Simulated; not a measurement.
## BaF2 (Frankdicksonite, Fm-3m): vibrational entropy S against temperature, fitted and tested on a withheld row

System: BaF2 (Frankdicksonite, Fm-3m), 1 Ba and 2 F in the cell. Cell as run: a = 4.417, b = 4.417, c = 4.417 Å, angles 60.0, 60.0, 60.0°, 3 atoms. From the study “Lattice dynamics of BaF2 (Frankdicksonite, Fm-3m)”.

Method: DFT PBE, scalar-relativistic, plane waves, PAW. Settings shared by all rows: cutoff 420 eV, 6×6×6 k-mesh, 2×2×2 q-mesh, fixed occupations. The program's warnings: phonon interpolation lacks quadrupole term. Without the field, the optical modes at Γ span 164 to 230 cm⁻¹. With the macroscopic field of the longitudinal modes the top of the zone-centre spectrum lies at 323 cm⁻¹, against 230 cm⁻¹ without it. The q mesh stands for a supercell only 8.8 Å across, so branches between the solved wavevectors are rough. Spin-orbit coupling is left out, which can matter for the heavy elements here. These are harmonic frequencies at zero temperature: anharmonic shifts, linewidths and thermal expansion are left out.

Harmonic thermodynamic functions per atom, from the density of states. Interpolated from a 2×2×2 q mesh, rough between the solved points.

Results; the value marked ? is withheld:

```
temperature (K)  vibrational entropy S (J/mol-atom/K)
              0                                  0.00
             50                                  3.20
            100                                 10.91
            200                                 24.14
            300                                 33.34
            400                                 40.19
            500                                 45.60
            600                                 50.06
            700                                     ?
            800                                 57.15
            900                                 60.06
           1000                                 62.67
```

Q: Choose a law, fit it, and give the withheld vibrational entropy S (temperature = 700 K).

**Law.** At high temperature the harmonic entropy is S = 3R [ln(T/θ₀) + 1] + b/T², with kθ₀ the geometric mean of ħω, so S − 3R ln T is a straight line in 1/T² (3R = 24.943 J/(mol K), T in K). Only rows from 300 K up are used. In symbols, S − 3R ln T = c0 + c1 (10⁴/T²), with vibrational entropy S in J/mol-atom/K.

**Fit.** Least squares on 7 rows: the means are 0.0399084 for 10⁴/T² and -109.42 for S − 3R ln T; the sums about the means are Sxx = 0.00797109 and Sxy = 0.0552168. So c1 = Sxy/Sxx = 6.9271 and c0 = -109.42 − c1 × 0.0399084 = -109.696.

```
temperature (K)    10⁴/T²  S − 3R ln T  computed     fit  computed − fit
            300   0.11111    -108.9317     33.34  33.345          -0.005
            400    0.0625    -109.2575     40.19  40.184           0.006
            500      0.04    -109.4135     45.60  45.595           0.005
            600  0.027778    -109.5012     50.06  50.058           0.002
            800  0.015625    -109.5869     57.15  57.149           0.001
            900  0.012346    -109.6149     60.06  60.064          -0.004
           1000      0.01    -109.6329     62.67  62.676          -0.006
```

The intercept is 3R (1 − ln θ₀), so θ₀ = exp(1 − c0/3R) = 221 K, or 154 cm⁻¹.

**Prediction.** At temperature = 700 K, 10⁴/T² = 0.020408, the fit gives S − 3R ln T = -109.5546, so the law predicts 53.852 J/mol-atom/K. The computed value is 53.85 J/mol-atom/K, within one unit of its last digit of the prediction. The row lies between fitted rows, so this is an interpolation.

Run time: 11 s on 4 threads of Arm Neoverse V1, shared host (DFPT phonons, PBE, BaF2, 3 atoms, k-mesh 6×6×6, cutoff 420 eV, q-mesh 2×2×2).

[Logs are printed without paths, hosts, clocks, repeated set-up lines and the standing remarks that a program may print on its own settings, such as how far it seeks lower states.]

[Hosts, paths, dates, database ids (printed as entryN), source tags and the programs' standing remarks are cut or masked in the printed files.]
